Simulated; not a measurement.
## CdS (Greenockite): B_T against temperature, fitted and tested on a withheld row

The database entry behind the starting cell differs from later determinations by our own check (about 0.35 % long), so it need not match the best structure at ambient conditions.

System: CdS (Greenockite), 2 Cd and 2 S in the cell, space group P6_3mc. Cell as run: a = 4.074, b = 4.074, c = 6.639 Å, angles 90.0, 90.0, 120.0°, 4 atoms. From the study “Quasi-harmonic thermodynamics of CdS (Greenockite, P6_3mc)”.

Method: DFT LDA, scalar-relativistic, plane waves, PAW; PAW set soft_1. Settings shared by all rows: cutoff 487.2 eV, 9×9×4 k-mesh, fixed occupations, search for lower states off, 3×3×2 q-mesh, PAW set soft 1. The program's warnings: phonon interpolation lacks quadrupole term and thermal expansion settings.

Quasi-harmonic; a, b, c are the run's own cell vectors.

Results; the value marked ? is withheld:

| temperature (K) | B_T (GPa) |
| --- | --- |
| 0 | 66.66 |
| 50 | 66.43 |
| 100 | 65.89 |
| 150 | 65.22 |
| 200 | 64.50 |
| 250 | 63.76 |
| 298.15 | 63.04 |
| 300 | 63.01 |
| 350 | 62.26 |
| 400 | ? |
| 450 | 60.77 |
| 500 | 60.03 |
| 550 | 59.30 |
| 600 | 58.57 |
| 650 | 57.84 |
| 700 | 57.12 |
| 750 | 56.41 |
| 800 | 55.70 |

**Question.** Fit the rows given and predict the B_T at temperature = 400 K.

**Law.** Once most modes are excited, both the growth of the volume and the vibrations' own part of the curvature go almost in proportion to T, so B_T is close to a straight line. Only rows from 300 K up are used. In symbols, B_T = c0 + c1 τ, τ = T/100 K, with B_T in GPa.

**Fit.** Least squares on 10 rows: the means are 5.65 for τ and 59.101 for the value; the sums about the means are Sxx = 25.025 and Sxy = -36.6065. So c1 = Sxy/Sxx = -1.4628 and c0 = 59.101 − c1 × 5.65 = 67.3658.

| temperature (K) | τ | computed | fit | computed − fit |
| --- | --- | --- | --- | --- |
| 300 | 3 | 63.01 | 62.977 | 0.033 |
| 350 | 3.5 | 62.26 | 62.246 | 0.014 |
| 450 | 4.5 | 60.77 | 60.783 | -0.013 |
| 500 | 5 | 60.03 | 60.052 | -0.022 |
| 550 | 5.5 | 59.30 | 59.320 | -0.020 |
| 600 | 6 | 58.57 | 58.589 | -0.019 |
| 650 | 6.5 | 57.84 | 57.858 | -0.018 |
| 700 | 7 | 57.12 | 57.126 | -0.006 |
| 750 | 7.5 | 56.41 | 56.395 | 0.015 |
| 800 | 8 | 55.70 | 55.663 | 0.037 |

The modulus falls by 1.46 GPa for each 100 K, 2.3 % of its value at 300 K.

**Prediction.** At temperature = 400 K, τ = 4, so the law predicts 61.515 GPa. The computed value is 61.51 GPa, within one unit of its last digit of the prediction. The row lies between fitted rows, so this is an interpolation. The miss is of the size of the rounding of the printed values.

Run time: 1.8 min on 1 × NVIDIA GB200 (shared by up to 2 runs) with 18 threads of Arm Neoverse V2, shared host (DFPT phonons and thermal expansion, LDA, CdS, 4 atoms, k-mesh 9×9×4, cutoff 487.2 eV, q-mesh 3×3×2).

[Hosts, paths, dates, database ids (printed as entryN), source tags and the programs' standing remarks are cut or masked in the printed files.]

[A step with changed settings may run another functional than the one named; its input shows which.]

[Pressures of single members of a volume series are the stress at the run's cutoff; with an incomplete basis they can lie off −dE/dV of the same runs, and they are not shown converged.]
